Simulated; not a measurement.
# Sensitivity of the G0W0 gap of Y4S3N2 (C2/m)

Aim: change settings of a G0W0 run on Y4S3N2 (C2/m) and see what moves.

Program: an electronic-structure code. Level of theory: G0W0 on PBE, plane waves, PAW; PAW set soft_1. Results are calculated unless marked as measured.

**1. Set-up**

The structure is monoclinic, space group C2/m (No. 12). Conventional cell: a = 12.924 Å, b = 3.831 Å, c = 9.850 Å, α = 90.00°, β = 128.38°, γ = 90.00°. Nearest to Y lie 3 N at 2.23 to 2.32 Å and 3 S at 2.88 to 2.92 Å. Y has 1 N at 2.14 Å and 5 S at 2.73 to 3.03 Å nearest. S has 6 Y at 2.80 to 2.88 Å nearest. Nearest to S lie 5 Y at 2.73 to 3.03 Å. Nearest to N lie 4 Y at 2.14 to 2.32 Å. Farther neighbours and most contacts between anions are not listed.

As a file:

```cif
data_structure
_symmetry_space_group_name_H-M 'C2/m'
_symmetry_Int_Tables_number 12
_cell_length_a 12.9245
_cell_length_b 3.8310
_cell_length_c 9.8499
_cell_angle_alpha 90.000
_cell_angle_beta 128.376
_cell_angle_gamma 90.000
_cell_volume 382.34
loop_
_atom_site_label
_atom_site_type_symbol
_atom_site_symmetry_multiplicity
_atom_site_Wyckoff_symbol
_atom_site_fract_x
_atom_site_fract_y
_atom_site_fract_z
_atom_site_occupancy
Y1 Y 4 i 0.26032 0.50000 0.64852 1
Y2 Y 4 i 0.93655 0.50000 0.14568 1
S1 S 2 a 0.00000 0.00000 0.00000 1
S2 S 4 i 0.17442 0.00000 0.78434 1
N1 N 4 i 0.14304 0.50000 0.36114 1
```

The cell and positions are those that the Materials Project relaxed with its own functionals (PBE, PBE+U or r2SCAN), kept fixed.

**2. The base run: 4×4×2 mesh, 487 empty bands, screening to 108 eV, PAW set soft_1 files**

G0W0 replaces the xc potential by the self-energy, built once from these orbitals. Only a window of levels is corrected, while the sums run over the empty bands that the input names. This step takes PAW set soft_1 files.

The input, input.yaml:

```yaml
crystal:
  lattice:
    - [6.4622478753, -1.9155154099, 0.0]
    - [6.4622478753, 1.9155154099, 0.0]
    - [-6.1150777327, 0.0, 7.7218549571]
  atoms:
    - { symbol: "Y", position: [0.76032434, 0.76032434, 0.64851811] }
    - { symbol: "Y", position: [0.23967566, 0.23967566, 0.35148189] }
    - { symbol: "Y", position: [0.43654668, 0.43654668, 0.14567864] }
    - { symbol: "Y", position: [0.56345332, 0.56345332, 0.85432136] }
    - { symbol: S, position: [0.0, 0.0, 0.0] }
    - { symbol: S, position: [0.17442465, 0.17442465, 0.78433872] }
    - { symbol: S, position: [0.82557535, 0.82557535, 0.21566128] }
    - { symbol: "N", position: [0.64303648, 0.64303648, 0.36114028] }
    - { symbol: "N", position: [0.35696352, 0.35696352, 0.63885972] }
kpoints:
  mp_grid: { grid: [4, 4, 2] }
hamiltonian:
  xc: pbe
  pseudopotentials: { kind: paw, paw: { folder: soft_1 } }
scf:
  occupations: { method: fixed }
gw:
  n_empty_bands: 487
  ecut_chi: 108
  qp_bands: [v3, c3]
  qp_kpoints: band_edges
  screening: { model: contour_deformation }
```

The run is started by

```sh
$ dft run input.yaml --threads 2 --pin off --max-ram 92160MiB --backend cuda --events-out ev --progress --plain --runs-dir out --devices 1 --max-vram 13GiB
```

Numbers of over 12 decimals in the logs are rounded to 6 here.

Output:

```text
GPUs: using 1 of 1 available (devices: 1).
Engine: dft, x86_64-unknown-linux-gnu
Pseudopotentials: kind: paw
Pseudopotential: Y, paw, valence charge 11, recommended cutoff 420 eV (normal), soft_1/Y.paw
Pseudopotential: S, paw, valence charge 6, recommended cutoff 420 eV (normal), soft_1/S.paw
Pseudopotential: N, paw, valence charge 5, recommended cutoff 420 eV (normal), soft_1/N.paw
Functional definition: PBE
  parameter kappa = 0.804
  parameter beta = 0.066725
  exchange = pbe_x(kappa = kappa, mu = beta*pi^2/3)
  correlation = pbe_c(beta = beta)
device memory: the entry about to start is reckoned to put 3.0 GiB on a device that reports 25.9 GiB free (of which the cap on the GPU budget leaves the run 13.0 GiB)
GPU FFT provider: cuFFT
GPU libraries: cuBLAS 13.8.2, cuFFT 12.4.0, cuSOLVER 12.3.4
Crystal: 9 atoms, lattice volume = 191.171 Å³
Basis set: ecut = 420 eV, 3763 PW (Γ)
Bands: 45, of which v1, the nominal top of the filled ones, is band 36 counted from 1 (35 counted from 0)
Symmetry: 4 space group operations
Space group: C2/m (ITA 12), of the structure as read, at distance tolerance 5.8e-5 Å
k-points: 14 of 32
Non-local potential: Y, projectors of the file, l = 0: 3, l = 1: 2, l = 2: 2, l = 3: 1
Non-local potential: S, projectors of the file, l = 0: 2, l = 1: 2, l = 2: 1
Non-local potential: N, projectors of the file, l = 0: 2, l = 1: 2, l = 2: 1
PAW form: soft (Blöchl's): semilocal exchange-correlation on the pseudo side does not see the compensation charge
PAW one-centre angular grid: Y, 590 points (default); XC on 64 Gauss nodes
PAW one-centre angular grid: S, 110 points (default); XC on 64 Gauss nodes
PAW one-centre angular grid: N, 110 points (default); XC on 64 Gauss nodes
Initial density: superposition of atomic densities (chi_scale 0.1, normalization cell, long waves kept (reshape's long-wave potential 0.06 eV rms))
Initial wavefunctions: pseudopotential atomic-orbital guess
GPU buffer pool allocated for 165888 grid points (all kernels)
GPU transforms: local potential and band sums: pruned to the plane-wave sphere, on 45×45×72
Functional: x = pbe(κ = 0.804, μ = 0.219515), c = pbe(β = 0.066725)
SCF iter   1: F=—  HF=-18889.034466 eV  |F-HF|=—  |Δ(HF+E_count)|=         —  Δρ=5.36e-2  dr2=1.05e1  ethr=3.10e-3  ⟨swp⟩=5.0  Hψ=2255  notcnv=0  defer=85
preconditioner: auto → Resta (q_TF=auto, 2.319 Å⁻¹)  ε∞=4.9  [insulator: Δε(μ)=1.910 eV  Ē_g=8.558 eV  n_scr=44 (ndim 8)  ℏωp=17.0 eV  f_vac=0.000  ε∞_Penn≈4.9]
SCF iter   2: F=—  HF=-18887.029764 eV  |F-HF|=—  |Δ(HF+E_count)|=    2.00e0  Δρ=3.11e-2  dr2=1.67e0  ethr=3.10e-3  ⟨swp⟩=3.0  Hψ=1145  notcnv=0  defer=83
SCF iter   3: F=—  HF=-18886.757453 eV  |F-HF|=—  |Δ(HF+E_count)|=   2.72e-1  Δρ=1.36e-2  dr2=6.89e-1  ethr=2.32e-3  ⟨swp⟩=2.1  Hψ=923  notcnv=0  defer=94
[...]
E_band       = -439.720583
  E_kinetic    = 1845.278133
  E_local      = -3572.828794  (includes V_loc(G=0)·N_el)
  E_nonlocal   = 276.623230
  E_hartree    = 1231.202168
  E_xc         = -1109.026315
  E_vxc        = -1232.202968  (∫ρ·V_xc dr)
  E_paw        = -13342.315186  (= ΣΔE_a)
  E_vpaw       = -218.995011  (= ΣTr[D̂ρ^β])
  E_aug_tail   = 0.001801  (compensation charges beyond the density's cutoff)
  E_ewald      = -4215.587630
  E_smearing   = -0.000000  (= −TS)
  E_closure    = 0.000000  (closes the sum)
  Σ components = -18886.652592   (vs F -18886.652592, Δ=0.00e0)
--- Band table (eV; the first three rows and the last of 14) ---
  k-point 0: bands = [... 32 lower, 6.7893, 7.1764, 7.3814, 7.8685, 9.8050, 10.7275, 11.1938, 11.4656, ... 5 higher]
  k-point 1: bands = [... 32 lower, 6.8577, 7.2538, 7.3109, 7.4444, 9.8545, 10.6396, 11.2803, 11.6065, ... 5 higher]
  k-point 2: bands = [... 32 lower, 6.9166, 7.2267, 7.2904, 7.5143, 10.8553, 11.2199, 11.4118, 11.7126, ... 5 higher]
  k-point 13: bands = [... 32 lower, 6.9358, 6.9749, 7.1607, 8.0189, 9.4882, 10.5241, 11.3590, 11.4298, ... 5 higher]
--- G₀W₀: contour deformation, 7 samples at zero and on the imaginary axis and 1 off it, 32 q-points, 487 empty bands' worth ---
  eigenvalues of the whole cell's RPA ε∞ on this k-mesh (on a slab, of 1 + 4πα/V) = 5.8908, 6.0834, 6.4849; static W/v taken at q = 0 is 0.161367
  gw.qp_kpoints: band_edges: 12 of 14 stored k-points solved, in 1 pass; an edge of the gap read off the rows below is read off those points alone
    valence top: of the k-points left out ik 10 came nearest to being solved in a further pass, in band 36 (counted from 1, as in the quasiparticle table): it holds the edge there only if its correction is more favourable than any solved in that band by at least 0.575 eV; those differ by 0.182 eV
    conduction bottom: of the k-points left out ik 8 came nearest to being solved in a further pass, in band 37 (counted from 1, as in the quasiparticle table): it holds the edge there only if its correction is more favourable than any solved in that band by at least 0.693 eV; those differ by 0.155 eV
    ik  band        ε_KS         Σx   Σc(E_QP)       V_xc       Z   E_QP_lin       E_QP  E_QP is
     0    34      7.1764   -18.2176     2.2701   -15.3399  0.7522     6.5625     6.5688  root
     0    35      7.3814   -19.0437     2.4506   -16.0982  0.7475     6.8823     6.8863  root
     0    36      7.8685   -20.2317     2.7651   -17.1393  0.7414     7.5394     7.5412  root
     0    37      9.8050    -7.5458    -4.3003   -12.3603  0.7866    10.3229    10.3192  root
     0    38     10.7275    -7.7764    -4.5533   -12.9291  0.7789    11.3327    11.3268  root
     0    39     11.1938    -6.6799    -4.0227   -10.9667  0.7937    11.4589    11.4579  root
     1    34      7.2538   -18.8973     2.3724   -15.9381  0.7528     6.6616     6.6671  root
     1    35      7.3109   -20.1729     3.0441   -16.7622  0.7334     6.9416     6.9443  root
[...]
13    36      8.0189   -20.1330     2.6724   -17.1273  0.7440     7.6840     7.6857  root
    13    37      9.4882    -8.2694    -3.8235   -12.5436  0.7851     9.9413     9.9389  root
    13    38     10.5241    -6.9869    -4.2167   -11.6207  0.7880    10.9438    10.9412  root
    13    39     11.3590    -8.5898    -4.6433   -13.9614  0.7859    12.0954    12.0873  root
[key lines of the parts left out:]
SCF converged after 10 iterations
Free energy (F): -18886.652592 eV
Fermi energy:    8.018904 eV
```

Run time: 48 s. Hardware: 1 × NVIDIA H100 80GB HBM3 (shared by 6 runs) with 2 threads of AMD EPYC 7R13 (Zen 3), shared host; peak memory 2.1 GiB; 73 s of CPU time.

Numbers from this step:

| Quantity | Value |
| --- | --- |
| bands summed | 523 |
| RPA ε∞ on this mesh (eigenvalues) | 5.891, 6.083, 6.485 |
| plane waves in the screening matrix | 487 |
| q-points in the mesh | 32 |
| G0W0 gap on the mesh | 2.201 eV |
| k of the valence top | -0.5, -0.5, -0.5 |
| k of the conduction bottom | -0.5, -0.5, 0 |
| starting gap on the mesh | 1.429 eV |
| Z at the valence top | 0.7440 |
| Z at the conduction bottom | 0.7852 |
| least direct G0W0 gap on the computed points | 2.253 eV |

The gap on the mesh goes from 1.43 eV to 2.20 eV, a correction of +0.77 eV. Between the two edge states, bare exchange in place of the xc potential would open the gap by 7.25 eV, and correlation takes back 6.47 eV.

**3. Variant: norm-conserving files, smooth pair densities**

This step: G0W0 on PBE, plane waves, norm-conserving pseudopotentials.

input.yaml: that of step 2 with these lines changed.

```diff
@@ -19,3 +19,3 @@
   xc: pbe
-  pseudopotentials: { kind: paw, paw: { folder: soft_1 } }
+  pseudopotentials: { kind: nc }
 scf:
@@ -23,4 +23,4 @@
 gw:
-  n_empty_bands: 487
-  ecut_chi: 108
+  n_empty_bands: 310
+  ecut_chi: 80
   qp_bands: [v3, c3]
@@ -28 +28,2 @@
   screening: { model: contour_deformation }
+  pair_densities: pseudo
```

Output:

```text
GPUs: using 1 of 1 available (devices: 1).
[...]
GPU FFT provider: cuFFT
GPU libraries: cuBLAS 13.8.2, cuFFT 12.4.0, cuSOLVER 12.3.4
Crystal: 9 atoms, lattice volume = 191.171 Å³
Basis set: ecut = 1240 eV, 18931 PW (Γ)
Bands: 45, of which v1, the nominal top of the filled ones, is band 36 counted from 1 (35 counted from 0)
Symmetry: 4 space group operations
[...]
k-points: 14 of 32
[...]
GPU buffer pool allocated for 768000 grid points (all kernels)
[...]
SCF iter   1: F=—  HF=-5947.140919 eV  |F-HF|=—  |Δ(HF+E_count)|=         —  Δρ=5.48e-2  dr2=1.06e1  ethr=3.10e-3  ⟨swp⟩=5.6  Hψ=2490  notcnv=0  defer=80
[...]
SCF iter  10: F=-5944.715924 eV  HF=-5944.715924 eV  |F-HF|=4.48e-9  |Δ(HF+E_count)|=   9.65e-8  Δρ=1.96e-6  dr2=1.09e-8  ethr=1.39e-10  ⟨swp⟩=18.4  Hψ=3532  notcnv=0
SCF 1 converged in 10 iterations: F = -5944.715924 eV  dr2 = 1.09e-8
[...]
NSCF: frozen V_eff on 14 k-points
[...]
G₀W₀ screening: q 1/14
[... further progress lines ...]
[...]
SCF converged after 10 iterations
Free energy (F): -5944.715924 eV
[...]
Internal energy: -5944.715924 eV  (E = F + TS)
E sigma→0 (E₀):  -5944.715924 eV
Fermi energy:    8.125042 eV
[...]
--- Band table (eV; the first three rows and the last of 14) ---
  k-point 0: bands = [... 32 lower, 6.8954, 7.2816, 7.4865, 7.9746, 9.9133, 10.8358, 11.3006, 11.5738, ... 5 higher]
  k-point 1: bands = [... 32 lower, 6.9633, 7.3590, 7.4172, 7.5496, 9.9628, 10.7479, 11.3881, 11.7156, ... 5 higher]
  k-point 2: bands = [... 32 lower, 7.0224, 7.3327, 7.3957, 7.6203, 10.9631, 11.3268, 11.5199, 11.8199, ... 5 higher]
  k-point 13: bands = [... 32 lower, 7.0417, 7.0812, 7.2663, 8.1250, 9.5962, 10.6313, 11.4661, 11.5378, ... 5 higher]
[...]
0    34      7.2816   -16.6205     2.4354   -13.6117  0.7537     6.7026     6.7082  root
     0    35      7.4865   -17.6483     2.6260   -14.6066  0.7495     7.0680     7.0708  root
     0    36      7.9746   -19.0449     2.9465   -15.9116  0.7441     7.7872     7.7878  root
     0    37      9.9133    -6.4603    -4.1838   -11.1975  0.7873    10.4711    10.4667  root
     0    38     10.8358    -6.5654    -4.4266   -11.6355  0.7796    11.4858    11.4792  root
     0    39     11.3006    -5.3071    -3.9505    -9.5562  0.7945    11.6005    11.5993  root
     1    34      7.3590   -17.2140     2.5461   -14.1244  0.7544     6.8109     6.8156  root
     1    35      7.4172   -19.0394     3.2085   -15.6073  0.7360     7.1927     7.1936  root
[...]
13    36      8.1250   -18.8853     2.8547   -15.8304  0.7466     7.9242     7.9248  root
    13    37      9.5962    -7.2534    -3.7042   -11.4609  0.7861    10.1026    10.0995  root
    13    38     10.6313    -5.8802    -4.1140   -10.4507  0.7888    11.0910    11.0878  root
    13    39     11.4661    -7.2368    -4.4952   -12.5200  0.7867    12.2638    12.2541  root
```

Run time: 87 s. Hardware: 1 × NVIDIA H100 80GB HBM3 (shared by 6 runs) with 2 threads; peak memory 2.9 GiB; 2.4 min of CPU time.

The G0W0 gap on the mesh is 2.118 eV.

Against the base:

```
              setting            base          variant
                files  PAW set soft_1  norm-conserving
          empty bands             487              310
screening cutoff (eV)             108               80
       pair densities               -           pseudo
```

```
                                    quantity  variant   base
                    starting gap on the mesh    1.431  1.429
                        G0W0 gap on the mesh    2.118  2.201
least direct G0W0 gap on the computed points    2.175  2.253
                        Z at the valence top    0.747  0.744
                  Z at the conduction bottom    0.786  0.785
```

(Part 1 of 2 ends here.)

[Paths, hosts, dates, memory and timing lines, banners, echoed tables and standing remarks are left out of the program output.]

[Logs are printed without paths, hosts, clocks, repeated set-up lines and the standing remarks that a program may print on its own settings, such as how far it seeks lower states.]

[Runs of the session that timed out or met a known fault of the program may be left out.]

[Cells called generated may have been cut or substituted from an entry of the Crystallography Open Database or the Materials Project.]

[Hosts, paths, dates, database ids (printed as entryN), source tags and the programs' standing remarks are cut or masked in the printed files.]
